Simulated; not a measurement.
# The substitutional impurity Ti_Si in SiO2 (P3_121) at charge +1, part 2 of 2

One charge state (+1) of a substitutional impurity in SiO2 (P3_121), run in a cell of 72 host atoms with 1 Si taken out and 1 Ti put in.

Plane-wave PAW DFT, r2SCAN; relaxation and single points of a defect supercell at fixed charge in a uniform background.

So far: Set-up; Relaxing the atoms, r2SCAN.

### Step 3. Single point on the relaxed structure

Level of this step: plane-wave PAW DFT, r2SCAN; single point of a charged defect supercell on the structure relaxed with r2SCAN; PAW set soft_1.

Defect states can disperse in a cell of this size, so the energy is taken again at a 2×2×2 shifted mesh, on the relaxed structure. This run also reports how far each state near the gap is spread, and the spin density at the nuclei.

The sampling is now a 2×2×2 shifted mesh.

Contents of qp1_M1.point/input.yaml:

```yaml
crystal:
  checkpoint: "../qp1_M1.relax.run"
  host: checkpoint
total_charge: 1
basis:
  ecutwfc: 500
  xc_grid: 2
hamiltonian:
  xc: r2scan
  pseudopotentials: { kind: paw, paw: { folder: soft_1 } }
kpoints:
  mp_grid: { grid: [2, 2, 2], shift: [0.5, 0.5, 0.5] }
magnetization:
  spin_polarized: true
  initial_magnetization: 1
  spin_locking: { lock_magnetization: hard }
scf:
  occupations: { method: fermi_dirac, width: 0.01 }
  max_iter: 60
output:
  forces: true
  eigenvalues: true
  charged_corrections:
    epsilon: [2.49, 2.49, 2.52]
    static_epsilon: [4.64, 4.64, 4.86]
    defect_position: [0.265514, 0.265514, 0.5]
  eigenstates: { localisation: true }
  populations: true
  efg: {}
checkpoint:
  read: "../qp1_M1.relax.run"
  write: "../qp1_M1.point.run"
  compress: false
  write_wavefunctions: false
  write_every: 100000
```

Started as:

```bash
> dft run input.yaml --threads 8 --pin off --max-ram 22609MiB --backend cpu --events-out ev --progress --plain --runs-dir out
```

Numbers of over 12 decimals in the logs are rounded to 6 here.

Log:

```text
[...]
crystal.checkpoint: the structure is that of <dir>, a `relax` run, at its step 9: its result, under r2scan at a charge of 1 e; 72 atoms read, 0 with a starting moment; crystal.structure_sha256 for this input is
[...]
Crystal: 72 atoms, lattice volume = 908.797 Å³
Basis set: ecut = 500 eV, 23025 PW (Γ), exchange–correlation on 144×144×160 points (8 copies of the dense FFT grid, shifted against one another)
Bands: 268, of which v1, the nominal top of the filled ones, is band 196 counted from 1 (195 counted from 0)
Symmetry: 1 space group operations
[...]
k-points: 4 of 8 (time reversal used)
[...]
Stability of the state it starts from, as read at its close in the collinear treatment: not read, because the mixer in use, unlike msr1, does not test its closes by its own steps (another_mixer); its run was given moments
Starting moments: Σ|m| = 1 μB on 72 of 72 sites; this step starts from the density that it was given
[...]
SCF iter   1: F=—  HF=-44590.025783 eV  |F-HF|=—  |Δ(HF+E_count)|=         —  Δρ=2.06e-3 (↑4.03e-5 ↓2.06e-3)  dr2=4.02e-2  dr2_τ=6.81e-4  dr2_m=8.81e-3  M=1.000 μB ∫|m|=1.180 μB  β_m=1.20  ethr=1.06e-5  ⟨swp⟩=7.8  Hψ=15889  notcnv=0
[...]
spin=Collinear: Kerker preconditioning applied to the charge; magnetization (m = ρ↑ − ρ↓) channel mixes plain (no charge-response kernel on spin).
SCF iter   2: F=—  HF=-44590.024435 eV  |F-HF|=—  |Δ(HF+E_count)|=   1.35e-3  Δρ=8.64e-4 (↑6.90e-4 ↓8.64e-4)  dr2=2.66e-2  dr2_τ=7.34e-5  dr2_m=1.41e-4  M=1.000 μB ∫|m|=1.171 μB  β_m=1.20  ethr=1.03e-5  ⟨swp⟩=2.5  Hψ=3576  notcnv=0  κ⁻¹=1.0e0(r=1)
[...]
SCF iter  18: F=-44590.023900 eV  HF=-44590.023900 eV  |F-HF|=2.99e-8  |Δ(HF+E_count)|=   1.50e-9  Δρ=7.46e-7 (↑6.80e-7 ↓7.46e-7)  dr2=3.11e-8  dr2_τ=2.31e-10  dr2_m=2.67e-10  M=1.000 μB ∫|m|=1.171 μB  ethr=1.29e-11  ⟨swp⟩=4.0  Hψ=5523  notcnv=0
SCF 1 converged in 18 iterations: F = -44590.023900 eV  dr2 = 3.11e-8
[...]
this state was not tested for a lower state beside it, because the mixer in use, unlike msr1, does not test its closes by its own steps (another_mixer; see scf.mixing.algorithm and scf.lower_state_search)
SCF converged after 18 iterations
Magnetization: 1.0000 μB (196.0000 up, 195.0000 down)
Absolute magnetization: 1.1705 μB (∫|ρ↑−ρ↓|, with the PAW one-centre terms)
[...]
Per-site moments (μB) at R_I (Å): [(-0.000553625, 0.665668), (-0.000692217, 0.662447), (-0.000509694, 0.665231), [... 69 left out ...]
Free energy (F): -44590.023900 eV
[...]
Internal energy: -44590.011980 eV  (E = F + TS)
E sigma→0 (E₀):  -44590.017940 eV
Entropy (-TS):   -0.011921 eV (-0.166 meV/atom)
Fermi energy:    2.067700 (↑ 4.645686, ↓ 2.067700) eV
[...]
--- Forces (eV/Å), atoms counted from 1 ---
  atom   1  Si     0.01096135    -0.06682238    -0.03805255
  atom   2  Si     0.01823952     0.10350339     0.00089555
  [... 1 atom left out ...]
  atom   4  O      0.02308638     0.00442261     0.02953651
  [... 4 atoms left out ...]
  atom   9  O     -0.03673828    -0.01556415     0.00041746
  atom  10  Ti     0.05838374    -0.14027493    -0.05730165
  [... 1 atom left out ...]
  atom  12  Si    -0.07636601     0.00194547     0.04947237
  [... 1 atom left out ...]
  atom  14  O     -0.01458596     0.08824116     0.04328517
  [... 1 atom left out ...]
  atom  16  O     -0.00682896     0.01173521    -0.04198750
  [... 13 atoms left out ...]
  atom  30  Si    -0.11449136    -0.00234952     0.00585136
  [... 1 atom left out ...]
  atom  32  O      0.01415522     0.01956591    -0.00545180
  [... 5 atoms left out ...]
  atom  38  Si     0.04978992     0.03208869     0.03922193
  [... 34 atoms left out ...]
  max |Σ_I F_I| component: 8.78e-4 eV/Å
--- PAW observables at the nuclei: V_zz in 10²¹ V/m², potentials from the cell's mean, atoms counted from 1 ---
  [... 2 lines on atoms farther from the defect left out ...]
  atom   2  Si V_zz =    -0.716111   η = 0.4442   by run symmetry: allowed
            electrostatic potential = -1354.325739 V   contact ρ = 12845.491141 e/Å³   contact ρ_s (e/Å³): all electrons -0.039309, valence -0.038365
  [... 2 lines on atoms farther from the defect left out ...]
  atom   4  O  V_zz =    +4.479243   η = 0.0417   by run symmetry: allowed
[...]
atom   9  O  V_zz =    +4.467583   η = 0.0634   by run symmetry: allowed
[...]
atom  10  Ti V_zz =    -1.076110   η = 0.2289   by run symmetry: allowed
[...]
atom  12  Si V_zz =    -0.686776   η = 0.6560   by run symmetry: allowed
[...]
atom  14  O  V_zz =    +4.566484   η = 0.0650   by run symmetry: allowed
[...]
atom  16  O  V_zz =    +4.514073   η = 0.1386   by run symmetry: allowed
[...]
atom  30  Si V_zz =    -0.833146   η = 0.9037   by run symmetry: allowed
[...]
atom  32  O  V_zz =    +8.498842   η = 0.2078   by run symmetry: allowed
[...]
atom  38  Si V_zz =    -0.883223   η = 0.6142   by run symmetry: allowed
[...]
F Makov-Payne    = n/a  (the rows are of the electrons' constant alone; dft place-levels tells what screens the charge)
[...]
--- Band table (eV; the first three rows and the last of 8) ---
[...]
[... further k-points left out ...]
--- Löwdin populations: 72 sites ---
  site symbol       q [e]    m [muB]
     0     Si      2.1892    -0.0039
     1     Si      2.2142    -0.0049
  [... 1 atom left out ...]
     3      O      6.7096     0.0437
  [... 4 atoms left out ...]
     8      O      6.7084     0.0416
     9     Ti     10.4444    -0.0165
  [... 1 atom left out ...]
    11     Si      2.2142    -0.0046
  [... 1 atom left out ...]
    13      O      6.7083     0.0277
  [... 1 atom left out ...]
    15      O      6.7114     0.0429
  [... 13 atoms left out ...]
    29     Si      2.2137    -0.0037
  [... 1 atom left out ...]
    31      O      6.7792     0.0186
  [... 5 atoms left out ...]
    37     Si      2.2133    -0.0048
  [... 34 atoms left out ...]
  spilling = 0.012961 (of n_electrons = 391.000000)
```

The job ended after 3.7 min (8 threads of Arm Neoverse V2, shared host; peak memory 10 GiB; 26 min of CPU time).

Under r2SCAN at a 2×2×2 shifted mesh the largest force component on this structure is 0.14 eV/Å, so it isn't at rest in these settings.

From eigenstates.tsv, first k-point; energies on the run's zero. The participation number counts the atoms that a state is spread over, of 72; bands count from 0.

| spin | band | energy (eV) | occupation | participation | largest share on | share |
| --- | --- | --- | --- | --- | --- | --- |
| down | 189 | 1.906 | 1.00 | 36.6 | O72 | 0.06 |
| down | 190 | 1.962 | 1.00 | 39.3 | O68 | 0.04 |
| down | 191 | 1.998 | 1.00 | 36.7 | O54 | 0.06 |
| down | 192 | 2.015 | 0.99 | 40.9 | O22 | 0.05 |
| down | 193 | 2.027 | 0.98 | 43.5 | O41 | 0.04 |
| down | 194 | 2.051 | 0.85 | 47.1 | O44 | 0.03 |
| down | 195 | 2.079 | 0.24 | 37.6 | O4 | 0.05 |
| down | 196 | 7.280 | 0.00 | 1.7 | Ti10 | 0.75 |
| down | 197 | 7.316 | 0.00 | 1.7 | Ti10 | 0.75 |
| down | 198 | 8.281 | 0.00 | 2.0 | Ti10 | 0.69 |
| down | 199 | 8.458 | 0.00 | 2.0 | Ti10 | 0.69 |
| up | 190 | 1.899 | 1.00 | 37.4 | O16 | 0.06 |
| up | 191 | 1.926 | 1.00 | 40.4 | O54 | 0.05 |
| up | 192 | 1.955 | 1.00 | 35.5 | O5 | 0.06 |
| up | 193 | 1.967 | 1.00 | 37.1 | O41 | 0.05 |
| up | 194 | 1.988 | 1.00 | 47.5 | O44 | 0.03 |
| up | 195 | 2.000 | 1.00 | 42.0 | O58 | 0.04 |
| up | 196 | 7.281 | 0.00 | 1.7 | Ti10 | 0.76 |
| up | 197 | 7.314 | 0.00 | 1.7 | Ti10 | 0.75 |
| up | 198 | 8.279 | 0.00 | 2.0 | Ti10 | 0.70 |
| up | 199 | 8.454 | 0.00 | 2.0 | Ti10 | 0.69 |
| up | 200 | 8.528 | 0.00 | 2.1 | Ti10 | 0.68 |

Valence electrons by atom (Löwdin), nearest atoms first, with the excess over far atoms of the same element, which can also hold differences between inequivalent host sites (the log counts sites from 0):

| atom | distance from the centre (Å) | electrons | excess |
| --- | --- | --- | --- |
| Ti10 | 0.11 | 10.444 | - |
| O4 | 1.74 | 6.710 | -0.067 |
| O16 | 1.75 | 6.711 | -0.065 |
| O14 | 1.85 | 6.708 | -0.068 |
| O9 | 1.86 | 6.708 | -0.068 |
| Si2 | 3.12 | 2.214 | 0.024 |
| Si12 | 3.13 | 2.214 | 0.024 |
| Si30 | 3.21 | 2.214 | 0.023 |

The atoms' spheres hold 0.83 of the 1 μB, none over 0.04 μB.

Isotropic hyperfine couplings from the contact spin densities (Fermi contact term with core polarisation, no dipolar part), the largest:

| atom | isotope | distance from the centre (Å) | contact spin density (e/Å³) | A (MHz) |
| --- | --- | --- | --- | --- |
| Si2 | 29Si | 3.12 | -0.0393 | 5.2 |
| Si12 | 29Si | 3.13 | -0.0392 | 5.2 |
| Si38 | 29Si | 3.21 | -0.0371 | 4.9 |
| Si19 | 29Si | 7.29 | -0.0346 | 4.6 |
| Si21 | 29Si | 4.38 | -0.0320 | 4.2 |
| Si37 | 29Si | 7.29 | -0.0315 | 4.1 |
| Si29 | 29Si | 5.86 | -0.0309 | 4.1 |
| Si1 | 29Si | 5.41 | -0.0304 | 4.0 |
| Si57 | 29Si | 5.45 | -0.0302 | 4.0 |
| Si30 | 29Si | 3.21 | -0.0299 | 3.9 |

From the caveats of place-levels on the r2SCAN run of this state at a 2×2×2 shifted mesh, each cut to its opening words:

- charge +1 (1 μB): it parts from the run at its places by a charge that spreads by about 5.2 Å along one vector (1.9 Å or more is wide), by its potential at epsilon [2.49, 2.49, [...]
- charge +1 (1 μB): a band-filling correction moves a carrier to the host's band edge, which changes its energy by -0.273 eV
- charge +1 (1 μB): its alignment with the host at atomic sites is doubtful: the mean over the far sites moves by +0.0761 eV from their farther parts to their nearer, more than [...]
- charge +1 (1 μB): its displacements don't fall off away from the defect: farther atoms stand 0.059 Å off the host's places
- charge +1 (1 μB): flagged: stability check not made

### Step 4. Outcome

```yaml
charge: +1
total_moment: 1.00 μB, locked in the input
energy_gained_in_the_first_finished_relaxation_of_this_state_as_set_up: 5.31 eV, from the randomly displaced start
largest_displacement_from_the_ideal_sites: 0.26 Å
neighbours_of_ti10: O 1.79, O 1.80, O 1.80, O 1.81, Si 3.17, Si 3.18, Si 3.18, Si 3.19 Å
move_of_ti10_off_its_site: 0.11 Å
states_at_the_filling_edge: filled in part
```

At charge +1 the cell relaxes by 5.31 eV from its start (a figure that depends in part on that start) in its first finished relaxation; after the last one (r2SCAN) atoms stand up to 0.26 Å from the ideal sites. place-levels (r2SCAN) holds charge +1 at 1 μB, and puts (+1/0) at 0.00 eV (with band filling) above the valence top, with a gap of 6.60 eV. The energy fell by 5.309 eV from the randomly displaced start; against the sites as typed, O14 ends farthest off, by 0.26 Å, once the mean shift is taken out. Against a neutral run at the same places, place-levels reads the difference in charge as wide (5.23 Å where it is widest against the cell, wide from 1.88 Å); the carrier so read can be that of either run. Under r2SCAN at a 2×2×2 shifted mesh, some levels at the filling edge are filled in part, under a smearing of 0.01 eV. Under r2SCAN at a 2×2×2 shifted mesh, the place-levels run that reads this state adds a band-filling term of -0.27 eV, which it does where it finds carriers beyond a band edge of the host. Under r2SCAN the spin or a carrier reads as spread out; as far as it is, those hyperfine couplings shrink as the cell grows and aren't those of a centre alone. What this leaves open: r2SCAN makes the gap too small and tends to spread out bound carriers; force components of up to 0.14 eV/Å remain in a run at the final settings.

[Logs are printed without paths, hosts, clocks, repeated set-up lines and the standing remarks that a program may print on its own settings, such as how far it seeks lower states.]

[Hosts, paths, dates, database ids (printed as entryN), source tags and the programs' standing remarks are cut or masked in the printed files.]

[A defect's name tells the site on which it was built; relaxed atoms can leave that site.]

[For some hosts the program warned that the k-mesh of the response run may be too coarse for force constants and the static dielectric constant; such warnings are not shown here.]
